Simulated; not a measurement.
## H4C2SeSO2 (Pc): the gap up the ladder of methods

What gap does each level of theory give for H4C2SeSO2 (Pc), and in what time?

Main program and level: unnamed code; density functionals, hybrids and G0W0, plane waves, PAW.

This is a report of a sequence of runs, with most program output left out.

In doubt: masses and optical values from hybrid runs of this build are listed as unsure, which bears on the screening that GW takes from such a start.

## (1) The structure

The structure is monoclinic, space group Pc (No. 7). Conventional cell: a = 5.620 Å, b = 5.429 Å, c = 8.799 Å, α = 90.00°, β = 117.82°, γ = 90.00°. H has 1 C at 1.09 Å nearest. Nearest to H lie 1 C at 1.09 Å. C has 2 H at 1.09 Å and 1 S at 1.80 Å and 1 Se at 1.98 Å nearest. C has 2 H at 1.09 Å and 1 S at 1.79 Å and 1 Se at 1.99 Å nearest. Farther neighbours and most contacts between anions are not listed.

Geometry: measured cell, ions relaxed with PBE. The runs that relaxed it are not among those shown.

The logs state that the PAW files were generated under PBE.

## (2) LDA on the 6×4×4 mesh

This step: DFT, LDA, plane waves, PAW; PAW set soft_1.

Contents of input.yaml:

```yaml
crystal:
  lattice:
    - [5.6201, 0.0, 0.0]
    - [0.0, 5.429, 0.0]
    - [-4.1064155037, 0.0, 7.782155437]
  atoms:
    - { symbol: H, position: [0.9903275064, 0.7473635647, 0.4660418871] }
    - { symbol: H, position: [0.9903275064, 0.2526364353, 0.9660418871] }
    - { symbol: H, position: [0.9526666536, 0.4949916995, 0.3188623577] }
    - { symbol: H, position: [0.9526666536, 0.5050083005, 0.8188623577] }
    - { symbol: H, position: [0.3242621606, 0.9254302466, -0.0008390993] }
    - { symbol: H, position: [0.3242621606, 0.0745697534, 0.4991609007] }
    - { symbol: H, position: [0.4578783155, 0.1133202744, 0.1941292844] }
    - { symbol: H, position: [0.4578783155, 0.8866797256, 0.6941292844] }
    - { symbol: C, position: [0.8719629278, 0.6686019466, 0.3380623345] }
    - { symbol: C, position: [0.8719629278, 0.3313980534, 0.8380623345] }
    - { symbol: C, position: [0.4713629967, 0.9401030733, 0.1349322238] }
    - { symbol: C, position: [0.4713629967, 0.0598969267, 0.6349322238] }
    - { symbol: Se, position: [0.4847737869, 0.6468803937, 0.274117174] }
    - { symbol: Se, position: [0.4847737869, 0.3531196063, 0.774117174] }
    - { symbol: S, position: [0.8080090367, 0.8871242417, 0.1698405285] }
    - { symbol: S, position: [0.8080090367, 0.1128757583, 0.6698405285] }
    - { symbol: O, position: [0.9794800703, 0.1049310127, 0.2322299963] }
    - { symbol: O, position: [0.9794800703, 0.8950689873, 0.7322299963] }
    - { symbol: O, position: [0.8018265455, 0.7599013105, 0.0217933131] }
    - { symbol: O, position: [0.8018265455, 0.2400986895, 0.5217933131] }
kpoints:
  mp_grid: { grid: [6, 4, 4] }
  band_path:
    path:
      - [0.0, 0.0, 0.0]
      - [0.0, 0.5, 0.0]
      - [0.0, 0.5, 0.5]
      - [0.0, 0.0, 0.5]
      - [-0.5, 0.0, 0.5]
      - [-0.5, 0.5, 0.5]
      - [-0.5, 0.5, 0.0]
      - [-0.5, 0.0, 0.0]
      - [-0.5, 0.45, 0.0]
    npoints: 1
hamiltonian:
  xc: lda
  pseudopotentials: { kind: paw, paw: { folder: soft_1 }, xc_functional: pbe }
scf:
  occupations: { method: fixed }
  n_extra_bands: 10
output:
  eigenvalues: true
  forces: true
  stress: true
```

On the command line:

```console
> dft run input.yaml --threads 2 --pin off --max-ram 92160MiB --backend cuda --events-out ev --progress --plain --runs-dir out --devices 1 --max-vram 13GiB
```

Elapsed: 13 s, on 1 × NVIDIA H100 80GB HBM3 (shared by 6 runs) with 2 threads of AMD EPYC 7R13 (Zen 3), shared host; peak memory 0.98 GiB.

This step gave:

- pressure: -2.839 GPa
- gap: 2.797 eV
- valence top at: C_2
- conduction bottom at: Y_2
- least direct gap: 3.002 eV

Over mesh and listed points the gap is 2.797 eV, from k = (-0.500, 0.500, 0.000) to k = (-0.500, 0.000, 0.000). The least direct gap found is 3.002 eV, at k = (-0.500, 0.450, 0.000).

## (3) PBEsol on the 6×4×4 mesh

This step: DFT, PBEsol, plane waves, PAW; PAW set soft_1.

input.yaml: that of step 2 with these lines changed.

```diff
@@ -41,3 +41,3 @@
 hamiltonian:
-  xc: lda
+  xc: pbesol
   pseudopotentials: { kind: paw, paw: { folder: soft_1 }, xc_functional: pbe }
```

Run time: 20 s. Hardware: 1 × NVIDIA H100 80GB HBM3 (shared by 6 runs) with 2 threads; peak memory 0.99 GiB.

Numbers from this step:

| Property | Result |
| --- | --- |
| pressure | -0.3745 GPa |
| gap | 2.905 eV |
| valence top at | C_2 |
| conduction bottom at | Y_2 |
| least direct gap | 3.118 eV |

Over mesh and listed points the gap is 2.905 eV, from k = (-0.500, 0.500, 0.000) to k = (-0.500, 0.000, 0.000). The least direct gap found is 3.118 eV, at k = (-0.500, 0.450, 0.000). PBEsol against LDA: 2.905 − 2.797 = +0.108 eV, with the same mesh, files and cutoff, and both edges at the same k points.

## (4) PBE on the 6×4×4 mesh

Levels along a band path and on the mesh show where this functional puts the band edges.

This step: DFT, PBE, plane waves, PAW; PAW set soft_1.

input.yaml: that of step 3 with these lines changed.

```diff
@@ -34,13 +34,15 @@
       - [0.0, 0.0, 0.5]
+      - [0.0, 0.0, 0.0]
       - [-0.5, 0.0, 0.5]
       - [-0.5, 0.5, 0.5]
+      - [0.0, 0.5, 0.0]
       - [-0.5, 0.5, 0.0]
       - [-0.5, 0.0, 0.0]
-      - [-0.5, 0.45, 0.0]
-    npoints: 1
+      - [0.0, 0.0, 0.0]
+    npoints: 10
 hamiltonian:
-  xc: pbesol
-  pseudopotentials: { kind: paw, paw: { folder: soft_1 }, xc_functional: pbe }
+  xc: pbe
+  pseudopotentials: { kind: paw, paw: { folder: soft_1 } }
 scf:
-  occupations: { method: fixed }
+  occupations: { method: fermi_dirac, width: 0.02 }
   n_extra_bands: 10
@@ -50 +52,5 @@
   stress: true
+  write_density: true
+  write_potential: true
+  elf: true
+  volumetric_format: npy
```

Run time: 12 s. Hardware: 1 × NVIDIA H100 80GB HBM3 (shared by 6 runs) with 2 threads; peak memory 1.2 GiB; 14 s of CPU time.

Numbers from this step:

- pressure: 1.513 GPa
- gap: 2.989 eV
- valence top at: C_2
- conduction bottom at: Y_2
- least direct gap: 3.203 eV

Over mesh and path the gap is 2.989 eV, from k = (-0.500, 0.500, 0.000) to k = (-0.500, 0.000, 0.000). The least direct gap found is 3.203 eV, at k = (-0.500, 0.450, 0.000). PBE against PBEsol: 2.989 − 2.905 = +0.084 eV, with the same mesh, files and cutoff, and both edges at the same k points.

## (5) PBE+SOC on the 6×4×4 mesh

This run has two-component orbitals with spin-orbit coupling.

This step: DFT, PBE with spin-orbit coupling, plane waves, PAW; PAW set soft_1.

input.yaml: that of step 4 with these lines changed.

```diff
@@ -34,16 +34,17 @@
       - [0.0, 0.0, 0.5]
-      - [0.0, 0.0, 0.0]
       - [-0.5, 0.0, 0.5]
       - [-0.5, 0.5, 0.5]
-      - [0.0, 0.5, 0.0]
       - [-0.5, 0.5, 0.0]
       - [-0.5, 0.0, 0.0]
-      - [0.0, 0.0, 0.0]
-    npoints: 10
+      - [-0.5, 0.45, 0.0]
+    npoints: 1
 hamiltonian:
   xc: pbe
-  pseudopotentials: { kind: paw, paw: { folder: soft_1 } }
+  pseudopotentials: { kind: paw_fr, paw: { folder: soft_1 } }
 scf:
-  occupations: { method: fermi_dirac, width: 0.02 }
-  n_extra_bands: 10
+  occupations: { method: fixed }
+  n_extra_bands: 20
+magnetization:
+  noncollinear: true
+  spin_orbit: true
 output:
@@ -52,5 +53 @@
   stress: true
-  write_density: true
-  write_potential: true
-  elf: true
-  volumetric_format: npy
```

It took 20 s on 1 × NVIDIA H100 80GB HBM3 (shared by 6 runs) with 2 threads; peak memory 1.2 GiB.

This step gave:

```yaml
pressure: 1.524 GPa
gap: 2.988 eV
valence_top_at: C_2
conduction_bottom_at: Y_2
least_direct_gap: 3.193 eV
```

Over mesh and listed points the gap is 2.988 eV, from k = (-0.500, 0.500, 0.000) to k = (-0.500, 0.000, 0.000). The least direct gap found is 3.193 eV, at k = (-0.500, 0.450, 0.000). PBE+SOC against PBE: 2.988 − 2.989 = −0.001 eV, with the same mesh, set of files (read in its fully relativistic form for the spin-orbit run) and cutoff, and both edges at the same k points. The spin-orbit run sees mesh and listed points alone, so its gap is an upper bound: the coupling can move an edge off these points, the more so as this crystal has no centre of inversion, and the change over the zone, its sign included where it is small, is not known.

## (6) r2SCAN on the 6×4×4 mesh

r2SCAN is a meta-GGA: it depends on the kinetic-energy density as well as on the density and its gradient.

This step: DFT, r2SCAN, plane waves, PAW; PAW set soft_1.

input.yaml: that of step 5 with these lines changed.

```diff
@@ -41,10 +41,7 @@
 hamiltonian:
-  xc: pbe
-  pseudopotentials: { kind: paw_fr, paw: { folder: soft_1 } }
+  xc: r2scan
+  pseudopotentials: { kind: paw, paw: { folder: soft_1 } }
 scf:
   occupations: { method: fixed }
-  n_extra_bands: 20
-magnetization:
-  noncollinear: true
-  spin_orbit: true
+  n_extra_bands: 10
 output:
@@ -53 +50,5 @@
   stress: true
+  write_density: true
+  write_potential: true
+  elf: true
+  volumetric_format: npy
```

It took 17 s on 1 × NVIDIA H100 80GB HBM3 (shared by 6 runs) with 2 threads; peak memory 1.6 GiB; 21 s of CPU time.

Numbers from this step:

```yaml
pressure: -1.606 GPa
gap: 3.333 eV
valence_top_at: C_2
conduction_bottom_at: Y_2
least_direct_gap: 3.561 eV
```

Over mesh and listed points the gap is 3.333 eV, from k = (-0.500, 0.500, 0.000) to k = (-0.500, 0.000, 0.000). The least direct gap found is 3.561 eV, at k = (-0.500, 0.450, 0.000). r2SCAN against PBE: 3.333 − 2.989 = +0.344 eV. The runs also differ in plane-wave cutoff (420 eV and 500 eV), so how much of this comes from the functional alone is not known.

## (7) HSE06 on the 4×4×2 mesh

HSE06 mixes in a quarter of exact exchange at short range.

This step: DFT, HSE06, plane waves, PAW; PAW set soft_1.

input.yaml: that of step 6 with these lines changed.

```diff
@@ -27,3 +27,3 @@
 kpoints:
-  mp_grid: { grid: [6, 4, 4] }
+  mp_grid: { grid: [4, 4, 2] }
   band_path:
@@ -41,3 +41,3 @@
 hamiltonian:
-  xc: r2scan
+  xc: hse06
   pseudopotentials: { kind: paw, paw: { folder: soft_1 } }
@@ -48,7 +48 @@
   eigenvalues: true
-  forces: true
-  stress: true
-  write_density: true
-  write_potential: true
-  elf: true
-  volumetric_format: npy
```

It took 76 s on 1 × NVIDIA H100 80GB HBM3 (shared by 6 runs) with 2 threads; peak memory 1.8 GiB.

This step gave:

```yaml
gap: 4.223 eV
valence_top_at: C_2
conduction_bottom_at: Y_2
least_direct_gap: 4.463 eV
exact_exchange_fraction: 0.25
```

Over mesh and listed points the gap is 4.223 eV, from k = (-0.500, 0.500, 0.000) to k = (-0.500, 0.000, 0.000). The least direct gap found is 4.463 eV, at k = (-0.500, 0.450, 0.000). HSE06 against PBE: 4.223 − 2.989 = +1.234 eV. The runs also differ in mesh (6×4×4 and 4×4×2), so how much of this comes from the functional alone is not known.

## (8) PBE0 on the 4×4×2 mesh

PBE0 mixes in a quarter of exact exchange at all distances.

This step: DFT, PBE0, plane waves, PAW; PAW set soft_1.

input.yaml: that of step 7 with these lines changed.

```diff
@@ -41,3 +41,3 @@
 hamiltonian:
-  xc: hse06
+  xc: pbe0
   pseudopotentials: { kind: paw, paw: { folder: soft_1 } }
@@ -48 +48,5 @@
   eigenvalues: true
+  write_density: true
+  write_potential: true
+  elf: true
+  volumetric_format: npy
```

It took 74 s on 1 × NVIDIA H100 80GB HBM3 (shared by 6 runs) with 2 threads; peak memory 1.8 GiB; 1.9 min of CPU time.

This step gave:

```yaml
gap: 4.978 eV
valence_top_at: C_2
conduction_bottom_at: Y_2
least_direct_gap: 5.220 eV
exact_exchange_fraction: 0.25
```

Over mesh and listed points the gap is 4.978 eV, from k = (-0.500, 0.500, 0.000) to k = (-0.500, 0.000, 0.000). The least direct gap found is 5.220 eV, at k = (-0.500, 0.450, 0.000). PBE0 against HSE06: 4.978 − 4.223 = +0.755 eV, with the same mesh, files and cutoff, and both edges at the same k points.

## (9) DDH-PBE0 on the 4×4×2 mesh

The input asks for a share of exact exchange of one over the crystal's ε∞, which the program works out first.

This step: DFT, dielectric-dependent PBE0 (fraction 1/eps_inf of PBE), plane waves, PAW; PAW set soft_1.

input.yaml: that of step 8 with these lines changed.

```diff
@@ -26,2 +26,3 @@
     - { symbol: O, position: [0.8018265455, 0.2400986895, 0.5217933131] }
+  host: atoms
 kpoints:
@@ -41,3 +42,6 @@
 hamiltonian:
-  xc: pbe0
+  xc:
+    exchange: pbe
+    correlation: pbe
+    exx: { coeff: inverse_dielectric }
   pseudopotentials: { kind: paw, paw: { folder: soft_1 } }
@@ -48,5 +52 @@
   eigenvalues: true
-  write_density: true
-  write_potential: true
-  elf: true
-  volumetric_format: npy
```

Wall time 1.8 min (1 × NVIDIA H100 80GB HBM3 (shared by 6 runs) with 2 threads); peak memory 2 GiB.

This step gave:

```
gap                     : 5.660 eV
valence top at          : C_2
conduction bottom at    : Y_2
least direct gap        : 5.911 eV
exact-exchange fraction : 0.3345
```

Over mesh and listed points the gap is 5.660 eV, from k = (-0.500, 0.500, 0.000) to k = (-0.500, 0.000, 0.000). The least direct gap found is 5.911 eV, at k = (-0.500, 0.450, 0.000). DDH-PBE0 against PBE0: 5.660 − 4.978 = +0.682 eV, with the same mesh, files and cutoff, and both edges at the same k points.

## (10) G0W0@PBE, 4×4×2 mesh, 1091 empty bands, screening to 160 eV, PAW set soft_1 files

G0W0 replaces the xc potential by a self-energy built once from the orbitals of the start. Levels are corrected in the window of bands that the input names, at points of the mesh.

This step: G0W0 on PBE, plane waves, PAW; PAW set soft_1.

input.yaml: that of step 9 with these lines changed.

```diff
@@ -26,22 +26,6 @@
     - { symbol: O, position: [0.8018265455, 0.2400986895, 0.5217933131] }
-  host: atoms
 kpoints:
   mp_grid: { grid: [4, 4, 2] }
-  band_path:
-    path:
-      - [0.0, 0.0, 0.0]
-      - [0.0, 0.5, 0.0]
-      - [0.0, 0.5, 0.5]
-      - [0.0, 0.0, 0.5]
-      - [-0.5, 0.0, 0.5]
-      - [-0.5, 0.5, 0.5]
-      - [-0.5, 0.5, 0.0]
-      - [-0.5, 0.0, 0.0]
-      - [-0.5, 0.45, 0.0]
-    npoints: 1
 hamiltonian:
-  xc:
-    exchange: pbe
-    correlation: pbe
-    exx: { coeff: inverse_dielectric }
+  xc: pbe
   pseudopotentials: { kind: paw, paw: { folder: soft_1 } }
@@ -49,4 +33,7 @@
   occupations: { method: fixed }
-  n_extra_bands: 10
-output:
-  eigenvalues: true
+gw:
+  n_empty_bands: 1091
+  ecut_chi: 160.0
+  qp_bands: [v4, c4]
+  qp_kpoints: band_edges
+  screening: { model: contour_deformation }
```

Run time: 3 min. Hardware: 1 × NVIDIA H100 80GB HBM3 (shared by 6 runs) with 2 threads; peak memory 6.3 GiB.

Numbers from this step:

- bands summed: 1137
- RPA ε∞ on this mesh (eigenvalues): 2.633, 2.778, 3.005
- plane waves in the screening matrix: 1083
- G0W0 gap over the corrected points: 5.679 eV
- k of the valence top: -0.5, -0.5, 0
- k of the conduction bottom: -0.5, 0, 0
- starting gap on the mesh: 2.989 eV
- Z at the valence top: 0.8020
- Z at the conduction bottom: 0.8160
- least direct G0W0 gap over the corrected points: 5.954 eV

Over 17 of 18 irreducible mesh points the G0W0 gap is 5.679 eV, from k = (-0.500, -0.500, 0.000) to k = (-0.500, 0.000, 0.000). The PBE gap of this run on the mesh is 2.989 eV. The two states that bound the G0W0 gap lie that far apart at the start, so the correction of the gap is 5.679 − 2.989 = +2.690 eV.

## (11) G0W0@HSE06, 4×4×2 mesh, 1091 empty bands, screening to 160 eV, PAW set soft_1 files

This step: G0W0 on HSE06, plane waves, PAW; PAW set soft_1.

input.yaml: that of step 10 with these lines changed.

```diff
@@ -29,3 +29,3 @@
 hamiltonian:
-  xc: pbe
+  xc: hse06
   pseudopotentials: { kind: paw, paw: { folder: soft_1 } }
```

Wall time 8.3 min (1 × NVIDIA H100 80GB HBM3 (shared by 6 runs) with 2 threads); peak memory 6.9 GiB; 11 min of CPU time.

Numbers from this step:

* bands summed: 1137
* RPA ε∞ on this mesh (eigenvalues): 2.363, 2.471, 2.648
* plane waves in the screening matrix: 1083
* G0W0 gap over the corrected points: 6.244 eV
* k of the valence top: -0.5, -0.5, 0
* k of the conduction bottom: -0.5, 0, 0
* starting gap on the mesh: 4.223 eV
* Z at the valence top: 0.8319
* Z at the conduction bottom: 0.8448
* least direct G0W0 gap over the corrected points: 6.523 eV

Over 17 of 18 irreducible mesh points the G0W0 gap is 6.244 eV, from k = (-0.500, -0.500, 0.000) to k = (-0.500, 0.000, 0.000). The HSE06 gap of this run on the mesh is 4.223 eV. The two states that bound the G0W0 gap lie that far apart at the start, so the correction of the gap is 6.244 − 4.223 = +2.021 eV. G0W0@HSE06 against G0W0@PBE with 1137 bands: 6.244 − 5.679 = +0.565 eV, with the same mesh, files and cutoffs, and both edges at the same k points.

## (12) G0W0@r2SCAN, 4×4×2 mesh, 1091 empty bands, screening to 160 eV, PAW set soft_1 files

This step: G0W0 on r2SCAN, plane waves, PAW; PAW set soft_1.

input.yaml: that of step 11 with these lines changed.

```diff
@@ -29,3 +29,3 @@
 hamiltonian:
-  xc: hse06
+  xc: r2scan
   pseudopotentials: { kind: paw, paw: { folder: soft_1 } }
```

Run time: 3.7 min. Hardware: 1 × NVIDIA H100 80GB HBM3 (shared by 6 runs) with 2 threads; peak memory 7.2 GiB.

This step gave:

* bands summed: 1137
* RPA ε∞ on this mesh (eigenvalues): 2.515, 2.642, 2.856
* plane waves in the screening matrix: 1083
* G0W0 gap over the corrected points: 5.895 eV
* k of the valence top: -0.5, -0.5, 0
* k of the conduction bottom: -0.5, 0, 0
* starting gap on the mesh: 3.333 eV
* Z at the valence top: 0.8146
* Z at the conduction bottom: 0.8278
* least direct G0W0 gap over the corrected points: 6.177 eV

Over 17 of 18 irreducible mesh points the G0W0 gap is 5.895 eV, from k = (-0.500, -0.500, 0.000) to k = (-0.500, 0.000, 0.000). The r2SCAN gap of this run on the mesh is 3.333 eV. The two states that bound the G0W0 gap lie that far apart at the start, so the correction of the gap is 5.895 − 3.333 = +2.562 eV. G0W0@r2SCAN against G0W0@HSE06 with 1137 bands: 5.895 − 6.244 = −0.349 eV. The runs also differ in plane-wave cutoff (420 eV and 500 eV), so how much of this comes from the start alone is not known.

(Continued in part 2 of 2.)

[Paths, hosts, dates, memory and timing lines, banners, echoed tables and standing remarks are left out of the program output.]

[Logs are printed without paths, hosts, clocks, repeated set-up lines and the standing remarks that a program may print on its own settings, such as how far it seeks lower states.]

[Runs of the session that timed out or met a known fault of the program may be left out.]

[Cells called generated may have been cut or substituted from an entry of the Crystallography Open Database or the Materials Project.]

[Hosts, paths, dates, database ids (printed as entryN), source tags and the programs' standing remarks are cut or masked in the printed files.]

[Where an RPA ε∞ is given, it is that of the G0W0 mesh and is not shown converged in it. Names of k-points follow the symmetry that the program found, which can be lower than the space group named. Band edges on a path are those of the sampled points; other points can move an edge, and change direct to indirect where valleys lie close.]

[Hybrid gaps are those of their k-mesh and are not shown converged in it.]
